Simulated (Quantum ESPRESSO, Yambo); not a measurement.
A series of runs on BN (P6_3/mmc).

```xyz
4
Lattice="2.5040 0.0000 0.0000 -1.2520 2.1685 0.0000 0.0000 0.0000 6.6612" Properties=species:S:1:pos:R:3 pbc="T T T"
B     0.0000    1.4457    1.6653
B     1.2520    0.7228    4.9959
N     0.0000    1.4457    4.9959
N     1.2520    0.7228    1.6653
```

The cell and positions come from the Crystallography Open Database and are kept as given unless a step says otherwise.

G0W0 on PBE (6×6×2 mesh, Godby-Needs plasmon pole) with the screening cutoff raised and the other setting held. Program: Yambo 5.3.0.

```
                             run  1000 × cutoff^(−3/2) (eV^(−3/2))  G0W0 gap (eV)
115 bands, screening to 442.2 eV                            0.1075          5.691
115 bands, screening to 285.7 eV                            0.2071          5.687
115 bands, screening to 142.9 eV                            0.5854          5.661
 115 bands, screening to 88.4 eV                             1.203          5.551
```

Fit the values against 1000 × cutoff^(−3/2) by a straight line and predict the withheld run, 115 bands, screening to 353.7 eV (1000 × cutoff^(−3/2) = 0.1503). How good is the prediction?

Least squares: the means are x = 0.5258 and y = 5.647 eV; Σ(x − x̄)(y − ȳ) = -0.09532 and Σ(x − x̄)² = 0.7389, so the slope is -0.129.

G0W0: 5.715 −0.1290 x eV, with an r.m.s. residual of 0.012 eV. It predicts 5.696 eV; the run gave 5.690 eV, a miss of −0.006 eV, 4 % of the range of the series. The prediction is good.

With all rows in place the slope between neighbours lies between -0.1772 and -0.02664, so the series is no line and its intercept is not to be trusted; the two rows nearest to it give 5.694 eV.

Bands and cutoff are coupled, so one setting never gives the basis limit.

Limits: not at the basis limit; coarse k mesh.

Wall times in the study that this comes from, which may hold more runs than are used here (PBE, BN, 4 atoms, cutoff 72 Ry), all on 4 MPI ranks of Arm Neoverse V1, shared host:

| program | run | k-mesh | bands | wall time |
| --- | --- | --- | --- | --- |
| Quantum ESPRESSO's pw.x | SCF | 9×9×4 | – | 6.2 s |
| Quantum ESPRESSO's pw.x | states at fixed density | 6×6×2 | 434 | 88 s |

Each time is that of one step. Some steps read the files of earlier runs, which need not all be listed here.

[Paths, hosts, dates, memory and timing lines, banners, echoed tables and standing remarks are left out of the program output.]

[Logs are printed without paths, hosts, clocks, repeated set-up lines and the standing remarks that a program may print on its own settings, such as how far it seeks lower states.]

[Runs of the session that timed out or met a known fault of the program may be left out.]

[Hosts, paths, dates, database ids (printed as entryN), source tags and the programs' standing remarks are cut or masked in the printed files.]

[This study's Quantum ESPRESSO runs used version 7.5.]
